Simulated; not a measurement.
# Bands by layer and vacuum level of monolayer Bi2Se3, strain -2 %

Wanted: the bands by layer, the work function or ionisation potential, and valence spectra of monolayer Bi2Se3, strain -2 %. Spin–orbit coupling is left out of the bands unless a step names it.

Program: an electronic-structure code. Level of theory: DFT, PBEsol, plane-wave PAW, scalar-relativistic; PAW set soft_1. Results are calculated unless marked as measured.

### 1. The structure

The cell holds 5 atoms: 3 Se and 2 Bi. Cell: a = 4.060 Å, b = 4.060 Å, c = 21.966 Å, α = 90.0°, β = 90.0°, γ = 120.0°. It derives from Bi2Se3. How the cell was made: sheets cut from a layered crystal; 1 sheet; biaxial strain (%): -2. Regions: L1, 1 atom (1 Se); L2, 1 atom (1 Bi); L3, 1 atom (1 Se); rest, 2 atoms (1 Bi and 1 Se). Vacuum lies along c.

### 2. Relaxing the atoms

The cut or typed positions aren't at rest, and spectra shift with geometry, so the relaxation comes first. A dispersion term is on.

The input, input.yaml:

```yaml
crystal:
  lattice:
    - [4.06014, 0.0, 0.0]
    - [-2.03007, 3.516184383, 0.0]
    - [0.0, 0.0, 21.9661842666]
  atoms:
    - { symbol: Se, position: [0.333333333, 0.666666667, 0.658566098] }
    - { symbol: Bi, position: [0.0, 0.0, 0.587952256] }
    - { symbol: Se, position: [0.666666667, 0.333333333, 0.5] }
    - { symbol: Bi, position: [0.333333333, 0.666666667, 0.412047744] }
    - { symbol: Se, position: [0.0, 0.0, 0.341433902] }
kpoints:
  mp_grid: { grid: [6, 6, 1] }
scf:
  occupations: { method: fermi_dirac, width: 0.02 }
  n_extra_bands: 8
hamiltonian:
  xc: pbesol
  pseudopotentials: { kind: paw, paw: { folder: soft_1 }, xc_functional: pbe }
  dispersion: d3bj
output:
  forces: true
  write_potential: true
  volumetric_format: []
relax:
  f_tol: 0.03
  max_steps: 45
```

Command:

```
$ dft run input.yaml --threads 4 --pin off --max-ram 11264MiB --backend cpu --events-out ev --progress --plain --runs-dir out
```

Numbers of over 12 decimals in the logs are rounded to 6 here.

The program printed:

```text
scf.n_extra_bands = 8 over 39 filled bands (N_el = 78.0): the run solves 47 bands
Engine: dft, x86_64-unknown-linux-gnu
Pseudopotentials: kind: paw
Pseudopotential: Se, paw, valence charge 16, recommended cutoff 420 eV (normal), soft_1/Se.paw
Pseudopotential: Bi, paw, valence charge 15, recommended cutoff 420 eV (normal), soft_1/Bi.paw
Functional definition: PBEsol
  exchange = pbesol_x
  correlation = pbesol_c
Crystal: 5 atoms, lattice volume = 313.594 Å³
Basis set: ecut = 420 eV, 6085 PW (Γ), exchange–correlation on 60×60×300 points (8 copies of the dense FFT grid, shifted against one another)
Bands: 47, of which v1, the nominal top of the filled ones, is band 39 counted from 1 (38 counted from 0)
Symmetry: 12 space group operations
Space group: P-3m1 (ITA 164), of the structure as read, at distance tolerance 6.8e-5 Å
k-points: 7 of 36
Non-local potential: Se, projectors of the file, l = 0: 2, l = 1: 2, l = 2: 3, l = 3: 1
Non-local potential: Bi, projectors of the file, l = 0: 2, l = 1: 2, l = 2: 2, l = 3: 1
PAW form: soft (Blöchl's): semilocal exchange-correlation on the pseudo side does not see the compensation charge
PAW frozen core: Se, regenerated for the run's functional, and the local potential with it (the file was generated under x = pbe(κ = 0.804, μ = 0.219515), c = pbe(β = 0.066725))
PAW frozen core: Bi, regenerated for the run's functional, and the local potential with it (the file was generated under x = pbe(κ = 0.804, μ = 0.219515), c = pbe(β = 0.066725))
PAW one-centre angular grid: Se, 590 points (default); XC on 64 Gauss nodes
PAW one-centre angular grid: Bi, 590 points (default); XC on 64 Gauss nodes
Initial density: superposition of atomic densities (neutral atoms: chi_scale 0, normalization atom)
Initial wavefunctions: pseudopotential atomic-orbital guess
Functional: x = pbesol(κ = 0.804, μ = 0.123457), c = pbesol(β = 0.046)
SCF iter   1: F=—  HF=-40765.587031 eV  |F-HF|=—  |Δ(HF+E_count)|=         —  Δρ=2.00e-2  dr2=3.00e0  ethr=3.10e-3  ⟨swp⟩=8.7  Hψ=1429  notcnv=0
preconditioner: auto → Resta (q_TF=auto, 2.164 Å⁻¹)  ε∞=1.8  [insulator: Δε(μ)=1.438 eV  Ē_g=16.266 eV  σ=0.020 eV  W_gap=1.00  n_scr=68 (ndim 8)  ℏωp=14.5 eV  f_vac=0.545  D(μ)=0.00/eV (n_scr^D=0)  ε∞_Penn≈1.8  vacuum switching on, ρ_ref=1.9e-2 e/Å³]
SCF iter   2: F=—  HF=-40765.041022 eV  |F-HF|=—  |Δ(HF+E_count)|=   5.46e-1  Δρ=9.57e-3  dr2=1.89e0  ethr=3.10e-3  ⟨swp⟩=3.0  Hψ=548  notcnv=0  defer=11
SCF iter   3: F=—  HF=-40764.931186 eV  |F-HF|=—  |Δ(HF+E_count)|=   1.10e-1  Δρ=7.36e-3  dr2=8.93e-1  ethr=2.42e-3  ⟨swp⟩=3.1  Hψ=454  notcnv=0  defer=11
SCF iter   4: F=—  HF=-40764.841258 eV  |F-HF|=—  |Δ(HF+E_count)|=   8.99e-2  Δρ=3.83e-3  dr2=1.55e-1  ethr=1.14e-3  ⟨swp⟩=2.1  Hψ=429  notcnv=0  defer=11
SCF iter   5: F=—  HF=-40764.824414 eV  |F-HF|=—  |Δ(HF+E_count)|=   1.68e-2  Δρ=1.01e-3  dr2=5.58e-3  ethr=1.99e-4  ⟨swp⟩=2.4  Hψ=376  notcnv=0  defer=11
SCF iter   6: F=—  HF=-40764.824421 eV  |F-HF|=—  |Δ(HF+E_count)|=   6.28e-6  Δρ=2.10e-4  dr2=1.08e-4  ethr=7.16e-6  ⟨swp⟩=2.0  Hψ=432  notcnv=0  defer=11
SCF iter   7: F=-40764.824455 eV  HF=-40764.824458 eV  |F-HF|=3.27e-6  |Δ(HF+E_count)|=   3.74e-5  Δρ=5.16e-5  dr2=1.02e-5  ethr=2.88e-8  ⟨swp⟩=10.1  Hψ=2861  notcnv=0
SCF 1 converged in 7 iterations: F = -40764.824455 eV  dr2 = 1.02e-5
  greatest PAW one-centre occupation: 1.000 electrons in one spin orbital (limit 2), on the Se atom at site 4 (counted from 0), in its partial waves of l = 2
relax step   1: F+E_penalty+E_count = -40764.82445490 eV  Δ(F+E_penalty+E_count) = +0.000e0 eV  max|allowed force component| = 3.036e-1 eV/Å  Δτ_max = 0.0000 Å  (7 SCF iters, dr2 threshold 2.25e-5 eV, accepted)
Initial density: handed on by an earlier stage of this run
Initial wavefunctions: those handed on with the density
iter 1 solved again at ethr=1.07e-4 eV; its pass at ethr=3.10e-3 eV (dr2=8.37e-2 eV) is discarded
SCF iter   1: F=—  HF=-40764.822879 eV  |F-HF|=—  |Δ(HF+E_count)|=         —  Δρ=1.55e-3  dr2=8.44e-2  ethr=1.07e-4  ⟨swp⟩=2.0  Hψ=1067  notcnv=0  defer=11
preconditioner: auto → Resta (q_TF=auto, 2.164 Å⁻¹)  ε∞=2.4  [insulator: Δε(μ)=1.035 eV  Ē_g=9.344 eV  σ=0.020 eV  W_gap=1.00  n_scr=68 (ndim 8)  ℏωp=11.1 eV  f_vac=0.548  D(μ)=0.00/eV (n_scr^D=0)  ε∞_Penn≈2.4  vacuum switching on, ρ_ref=6.3e-3 e/Å³]
SCF iter   2: F=—  HF=-40764.821785 eV  |F-HF|=—  |Δ(HF+E_count)|=   1.09e-3  Δρ=2.26e-3  dr2=9.43e-2  ethr=1.07e-4  ⟨swp⟩=3.1  Hψ=462  notcnv=0  defer=11
SCF iter   3: F=—  HF=-40764.811887 eV  |F-HF|=—  |Δ(HF+E_count)|=   9.90e-3  Δρ=6.53e-4  dr2=2.19e-3  ethr=1.07e-4  ⟨swp⟩=3.0  Hψ=408  notcnv=0  defer=11
SCF iter   4: F=—  HF=-40764.811436 eV  |F-HF|=—  |Δ(HF+E_count)|=   4.51e-4  Δρ=1.76e-4  dr2=1.40e-4  ethr=2.81e-6  ⟨swp⟩=2.0  Hψ=440  notcnv=0  defer=11
SCF iter   5: F=—  HF=-40764.811433 eV  |F-HF|=—  |Δ(HF+E_count)|=   2.52e-6  Δρ=5.75e-5  dr2=9.04e-6  ethr=1.80e-7  ⟨swp⟩=2.0  Hψ=414  notcnv=0  defer=11
SCF iter   6: F=-40764.811439 eV  HF=-40764.811439 eV  |F-HF|=2.32e-8  |Δ(HF+E_count)|=   5.73e-6  Δρ=1.23e-5  dr2=7.30e-7  ethr=7.38e-9  ⟨swp⟩=11.3  Hψ=2963  notcnv=0
SCF 2 converged in 6 iterations: F = -40764.811439 eV  dr2 = 7.30e-7
relax step   2: F+E_penalty+E_count = -40764.81143878 eV  Δ(F+E_penalty+E_count) = +1.302e-2 eV  max|allowed force component| = 4.831e-1 eV/Å  Δτ_max = 0.0479 Å  (6 SCF iters, dr2 threshold 5.76e-6 eV, rejected (line search))
SCF iter   1: F=—  HF=-40764.836810 eV  |F-HF|=—  |Δ(HF+E_count)|=         —  Δρ=9.54e-4  dr2=3.11e-2  ethr=3.98e-4  ⟨swp⟩=4.1  Hψ=681  notcnv=0  defer=11
preconditioner: auto → Resta (q_TF=auto, 2.164 Å⁻¹)  ε∞=2.4  [insulator: Δε(μ)=0.986 eV  Ē_g=9.388 eV  σ=0.020 eV  W_gap=1.00  n_scr=68 (ndim 8)  ℏωp=11.1 eV  f_vac=0.549  D(μ)=0.00/eV (n_scr^D=0)  ε∞_Penn≈2.4  vacuum switching on, ρ_ref=6.4e-3 e/Å³]
SCF iter   2: F=—  HF=-40764.836345 eV  |F-HF|=—  |Δ(HF+E_count)|=   4.65e-4  Δρ=1.35e-3  dr2=3.21e-2  ethr=3.98e-5  ⟨swp⟩=3.3  Hψ=534  notcnv=0  defer=11
SCF iter   3: F=—  HF=-40764.832846 eV  |F-HF|=—  |Δ(HF+E_count)|=   3.50e-3  Δρ=3.89e-4  dr2=8.38e-4  ethr=3.98e-5  ⟨swp⟩=3.0  Hψ=409  notcnv=0  defer=11
SCF iter   4: F=—  HF=-40764.832654 eV  |F-HF|=—  |Δ(HF+E_count)|=   1.91e-4  Δρ=1.01e-4  dr2=4.75e-5  ethr=1.07e-6  ⟨swp⟩=2.0  Hψ=405  notcnv=0  defer=11
SCF iter   5: F=—  HF=-40764.832693 eV  |F-HF|=—  |Δ(HF+E_count)|=   3.85e-5  Δρ=3.20e-5  dr2=2.94e-6  ethr=6.09e-8  ⟨swp⟩=2.1  Hψ=455  notcnv=0  defer=11
SCF iter   6: F=—  HF=-40764.832695 eV  |F-HF|=—  |Δ(HF+E_count)|=   1.76e-6  Δρ=9.28e-6  dr2=4.22e-7  ethr=3.78e-9  ⟨swp⟩=2.0  Hψ=591  notcnv=0  defer=11
SCF iter   7: F=-40764.832695 eV  HF=-40764.832695 eV  |F-HF|=4.02e-8  |Δ(HF+E_count)|=   2.39e-7  Δρ=2.81e-6  dr2=2.11e-8  ethr=1.28e-10  ⟨swp⟩=10.0  Hψ=2444  notcnv=0
SCF 3 converged in 7 iterations: F = -40764.832695 eV  dr2 = 2.11e-8
relax step   3: F+E_penalty+E_count = -40764.83269494 eV  Δ(F+E_penalty+E_count) = -8.240e-3 eV  max|allowed force component| = 9.933e-3 eV/Å  Δτ_max = 0.0181 Å  (7 SCF iters, accepted)
NSCF: frozen V_eff on 7 k-points
the band table was solved once a step of the walk had ended and its energy, with any forces and stress, was formed, with the checks that follow a solve (1698 applications of the Hamiltonian). They found nothing against the state; the energy, forces and stress were not computed again (output.eigenvalues in the input reference)
WARN: The input density's exchange-correlation potential varies sharply where the density is thin. Do not read a vacuum level from v_tot or v_xc, or from such a field of the output density. On a cell that repeats whose density bears no net charge and no dipole along the vacuum's axis use v_es (v_loc + v_h of the components); under efield.dipole_correction with no amplitude use v_es + v_field, which holds any external [...]
SCF converged after 7 iterations
Free energy (F): -40764.832695 eV
Harris-Foulkes:  -40764.832695 eV  (|F-HF|=4.02e-8)
Internal energy: -40764.832695 eV  (E = F + TS)
E sigma→0 (E₀):  -40764.832695 eV
Fermi energy:    0.922486 eV
--- Per-component energies (eV) ---
  E_band       = -1968.262723
  E_kinetic    = 837.641245
  E_local      = -60343.496045  (includes V_loc(G=0)·N_el)
  E_nonlocal   = -235.479919
  E_hartree    = 29730.913163
  E_xc         = -556.624001
  E_vxc        = -534.980116  (∫ρ·V_xc dr)
  E_paw        = -27274.134564  (= ΣΔE_a)
  E_vpaw       = -1153.783146  (= ΣTr[D̂ρ^β])
  E_aug_tail   = -0.000690  (compensation charges beyond the density's cutoff)
  E_ewald      = 17074.616619
  E_disp       = -1.473446  (pairwise vdW)
  E_core_change = 3.204944  (= ΣΔE_core)
  E_smearing   = -0.000000  (= −TS)
  E_closure    = 0.000000  (closes the sum)
  Σ components = -40764.832695   (vs F -40764.832695, Δ=0.00e0)
--- Forces (eV/Å), atoms counted from 1 ---
  atom   1  Se     0.00000000     0.00000000    -0.00993262
  atom   2  Bi     0.00000000    -0.00000000     0.00723209
  atom   3  Se    -0.00000000     0.00000000     0.00000000
  atom   4  Bi    -0.00000000     0.00000000    -0.00723209
  atom   5  Se     0.00000000    -0.00000000     0.00993262
  max |Σ_I F_I| component: 3.47e-18 eV/Å
--- Band table (eV; the first three rows and the last of 7) ---
  k-point 0: bands = [... 35 lower, -0.3426, -0.1947, -0.1947, 0.1376, 1.3985, 2.6705, 2.6705, 3.2191, ... 4 higher]
  k-point 1: bands = [... 35 lower, -0.8805, -0.1590, 0.1156, 0.4106, 2.1622, 2.9634, 3.0432, 3.4172, ... 4 higher]
  k-point 2: bands = [... 35 lower, -1.1531, -0.7490, -0.3076, 0.1791, 2.1431, 3.3048, 3.4493, 4.0293, ... 4 higher]
  k-point 6: bands = [... 35 lower, -1.9824, -0.9957, 0.0105, 0.0105, 2.6925, 3.5966, 3.5966, 4.8721, ... 4 higher]
--- Relaxed structure (3 steps of the walk, 2 accepted, 0 SCFs on fresh bases) ---
  F+E_penalty+E_count = -40764.83269494 eV   max|allowed force component| = 9.933e-3 eV/Å
  atoms:
    - { symbol: Se, position: [0.333333, 0.666667, 0.659195] }
    - { symbol: Bi, position: [-4.2558549260926384e-17, -1.7023419709540433e-17, 0.587128] }
    - { symbol: Se, position: [0.666667, 0.333333, 0.5] }
    - { symbol: Bi, position: [0.333333, 0.666667, 0.412872] }
    - { symbol: Se, position: [-4.2558549260926384e-17, -1.7023419709540433e-17, 0.340805] }
```

It took 4.1 s on 4 threads of AMD EPYC 7B13 (Zen 3), shared host; peak memory 0.79 GiB; 14 s of CPU time.

Relaxation path:

```csv
step,energy less that of the first step (eV),largest force component (eV/Å)
1,0.0000,0.3036
2,0.0130,0.4831
3,-0.0082,0.0099
```

Relaxation step 2 was tried and not accepted.

Forces are held to the 12 operations that the run works with; a distortion that breaks them can't arise in this run.

The atoms that moved most (Å):

```csv
atom,dx,dy,dz,length
Bi2,0.000,0.000,-0.018,0.018
Bi4,0.000,0.000,0.018,0.018
Se1,0.000,0.000,0.014,0.014
Se5,0.000,0.000,-0.014,0.014
```

Final coordinates:

```cif
data_structure
_symmetry_space_group_name_H-M 'P 1'
_symmetry_Int_Tables_number 1
_cell_length_a 4.0601
_cell_length_b 4.0601
_cell_length_c 21.9662
_cell_angle_alpha 90.000
_cell_angle_beta 90.000
_cell_angle_gamma 120.000
_cell_volume 313.59
loop_
_atom_site_label
_atom_site_type_symbol
_atom_site_fract_x
_atom_site_fract_y
_atom_site_fract_z
_atom_site_occupancy
Se1 Se 0.33333 0.66667 0.65920 1
Bi2 Bi 0.00000 0.00000 0.58713 1
Se3 Se 0.66667 0.33333 0.50000 1
Bi4 Bi 0.33333 0.66667 0.41287 1
Se5 Se 0.00000 0.00000 0.34080 1
```

Numbers from this step:

- free energy: -40764.8327 eV
- Fermi energy: 0.9225 eV
- symmetry operations: 12
- gap on the k-mesh: 0.9879 eV
- ionisation potential, upper face: 5.965 eV
- upper vacuum level less the lowest empty level (Kohn–Sham affinity): 4.977 eV
- ionisation potential, lower face: 5.965 eV

The relaxation ends 1.6 meV an atom lower, with a largest force component of 0.0099 eV/Å.

### 3. Bands by layer

The main run: bands along the zone's path, the projected DOS and the planar potential.

The input, input.yaml:

```yaml
crystal:
  lattice:
    - [4.06014, 0.0, 0.0]
    - [-2.03007, 3.516184383, 0.0]
    - [0.0, 0.0, 21.9661842666]
  atoms:
    - { symbol: Se, position: [0.3333333333, 0.6666666667, 0.6591950624] }
    - { symbol: Bi, position: [0.0, 0.0, 0.587127805] }
    - { symbol: Se, position: [0.6666666667, 0.3333333333, 0.5] }
    - { symbol: Bi, position: [0.3333333333, 0.6666666667, 0.412872195] }
    - { symbol: Se, position: [0.0, 0.0, 0.3408049376] }
kpoints:
  mp_grid: { grid: [6, 6, 1] }
scf:
  occupations: { method: fermi_dirac, width: 0.02 }
  n_extra_bands: 10
hamiltonian:
  xc: pbesol
  pseudopotentials: { kind: paw, paw: { folder: soft_1 }, xc_functional: pbe }
output:
  forces: true
  write_potential: true
  volumetric_format: []
  dos:
    projected: true
    de: 0.05
    e_range: [-30, 12]
    method: { smearing: { sigma: 0.12, scheme: gaussian } }
  eigenstates:
    kpoints:
      - [0.33333333, 0.33333333, 0.0]
      - [0.31666667, 0.31666667, 0.0]
      - [0.3, 0.3, 0.0]
      - [0.28333333, 0.28333333, 0.0]
      - [0.26666667, 0.26666667, 0.0]
      - [0.25, 0.25, 0.0]
      # [... 40 more points ...]
      - [0.36666667, 0.26666667, 0.0]
      - [0.35, 0.3, 0.0]
    e_range: [-8.0, 6.0]
    unfold:
      supercell_matrix: [[1, 0, 0], [0, 1, 0], [0, 0, 1]]
      layers:
        axis: 3
        edges: [0.158707, 0.443242, 0.443342, 0.556658, 0.556758, 0.841293]
```

The program printed:

```text
[...]
Crystal: 5 atoms, lattice volume = 313.594 Å³
Basis set: ecut = 420 eV, 6085 PW (Γ), exchange–correlation on 60×60×300 points (8 copies of the dense FFT grid, shifted against one another)
Bands: 49, of which v1, the nominal top of the filled ones, is band 39 counted from 1 (38 counted from 0)
Symmetry: 12 space group operations
[...]
k-points: 7 of 36
[...]
SCF iter   1: F=—  HF=-40764.124374 eV  |F-HF|=—  |Δ(HF+E_count)|=         —  Δρ=2.00e-2  dr2=3.14e0  ethr=3.10e-3  ⟨swp⟩=8.1  Hψ=1496  notcnv=0  defer=2
[...]
SCF iter   9: F=-40763.359249 eV  HF=-40763.359249 eV  |F-HF|=7.61e-9  |Δ(HF+E_count)|=   2.58e-7  Δρ=2.35e-6  dr2=2.35e-8  ethr=1.28e-10  ⟨swp⟩=19.3  Hψ=2896  notcnv=0
SCF 1 converged in 9 iterations: F = -40763.359249 eV  dr2 = 2.35e-8
[...]
NSCF: frozen V_eff on 48 k-points
SCF converged after 9 iterations
Free energy (F): -40763.359249 eV
[...]
Internal energy: -40763.359249 eV  (E = F + TS)
E sigma→0 (E₀):  -40763.359249 eV
Fermi energy:    0.922245 eV
[...]
--- Forces (eV/Å), atoms counted from 1 ---
  atom   1  Se     0.00000000     0.00000000     0.06867282
  atom   2  Bi    -0.00000000    -0.00000000     0.08355358
  atom   3  Se    -0.00000000     0.00000000     0.00000000
  atom   4  Bi    -0.00000000     0.00000000    -0.08355358
  atom   5  Se     0.00000000    -0.00000000    -0.06867282
  max |Σ_I F_I| component: 9.25e-18 eV/Å
--- Band table (eV; the first three rows and the last of 7) ---
  k-point 0: bands = [... 35 lower, -0.3428, -0.1949, -0.1949, 0.1374, 1.3983, 2.6703, 2.6703, 3.2188, ... 6 higher]
  k-point 1: bands = [... 35 lower, -0.8807, -0.1592, 0.1154, 0.4104, 2.1620, 2.9631, 3.0430, 3.4169, ... 6 higher]
  k-point 2: bands = [... 35 lower, -1.1533, -0.7492, -0.3078, 0.1788, 2.1429, 3.3046, 3.4491, 4.0291, ... 6 higher]
  k-point 6: bands = [... 35 lower, -1.9827, -0.9959, 0.0103, 0.0103, 2.6923, 3.5963, 3.5963, 4.8719, ... 6 higher]
```

It took 8.5 s on 4 threads; peak memory 0.92 GiB.

The column dr2 measures how far the density is from self-consistency, as an energy; F and HF (Harris–Foulkes) agree once it is small.

Numbers from this step:

* free energy: -40763.3592 eV
* Fermi energy: 0.9222 eV
* zero of energy: valence-band maximum
* share of occupied states in no projected shell: 0.0043 of the occupied states in the window
* ionisation potential, upper face: 5.898 eV
* upper vacuum level less the lowest empty level (Kohn–Sham affinity): 4.978 eV
* ionisation potential, lower face: 5.898 eV
* gap on the path: 0.9200 eV

A(k,E), total over k along the path and E. Zero: valence-band maximum.

Ten even steps from '0' (0.0 eV⁻¹) to '9' (6.8 eV⁻¹), each cell a mean:
```
444432100000000000343111121024
222322331000000013333443444432
000012103320002432222222200000
444211332456464122333222112244
012565332121212554222233333310
210000224434543111000001121012
000000000021012211111111000000
000000000001210000000000000000
000000001110001001000000000000
432344544443334432222100122234
112332212357984334322355322211
222100124458677554453222222222
002222244552223542234433321000
531025532310001224533111123444
013531022000000021222444322210
322002420000000002102223344333
434442000000000000120000000224
220000000000000000001221122222
000000000000000000000000000000
000000000000000000000000000000
000000000000000000000000000000
000000000000000000000000000000
```
Columns: k along the path (Å⁻¹) from 0 to 2.44; rows upwards: E (eV) from -7.19 to 5.11.

A(k,E), top over k along the path and E. Zero: valence-band maximum.

Values in eV⁻¹, 12 rows by 16 columns, each cell a mean:
```
0.84 0.82 0.65 0.54 0.18 0.04 0.03 0.03 0.08 0.47 0.88 0.70 0.64 0.73 0.62 0.77
0.56 0.16 0.31 0.42 0.87 0.99 0.74 0.78 0.72 0.60 0.46 0.38 0.37 0.30 0.42 0.53
0.61 1.04 1.18 1.05 0.81 0.62 0.96 0.87 1.02 0.82 0.76 0.79 0.76 0.91 0.76 0.65
0.04 0.03 0.03 0.06 0.26 0.53 0.32 0.51 0.40 0.37 0.33 0.34 0.37 0.19 0.03 0.04
0.03 0.03 0.04 0.09 0.29 0.37 0.18 0.26 0.22 0.28 0.06 0.03 0.02 0.03 0.03 0.03
0.60 0.69 0.86 0.89 0.62 1.06 1.81 1.33 0.83 0.61 0.60 0.69 0.72 0.66 0.59 0.62
0.35 0.48 0.44 0.53 1.18 1.38 1.09 1.33 1.37 0.92 1.16 0.94 0.72 0.63 0.36 0.35
0.84 0.78 0.91 0.96 0.72 0.26 0.04 0.11 0.49 0.84 0.69 0.69 0.62 0.68 0.86 0.82
0.80 0.47 0.46 0.53 0.15 0.01 0.01 0.01 0.06 0.33 0.37 0.40 0.69 0.70 0.84 0.85
0.43 0.51 0.13 0.02 0.01 0.01 0.00 0.01 0.01 0.02 0.21 0.25 0.23 0.26 0.31 0.37
0.01 0.01 0.01 0.01 0.00 0.00 0.00 0.00 0.00 0.00 0.01 0.01 0.02 0.02 0.01 0.01
0.00 0.00 0.00 0.00 0.00 0.00 0.00 0.00 0.00 0.00 0.00 0.00 0.00 0.00 0.00 0.00
```
Columns: k along the path (Å⁻¹) from 0 to 2.44; rows upwards: E (eV) from -7.19 to 5.11.

[end of part 1 of 2]

[Logs are printed without paths, hosts, clocks, repeated set-up lines and the standing remarks that a program may print on its own settings, such as how far it seeks lower states.]

[Hosts, paths, dates, database ids (printed as entryN), source tags and the programs' standing remarks are cut or masked in the printed files.]

[Maps of the electrostatic potential energy from the program leave out the sawtooth potential of an applied field or a dipole correction, so their vacuum need not be flat; work functions include it.]
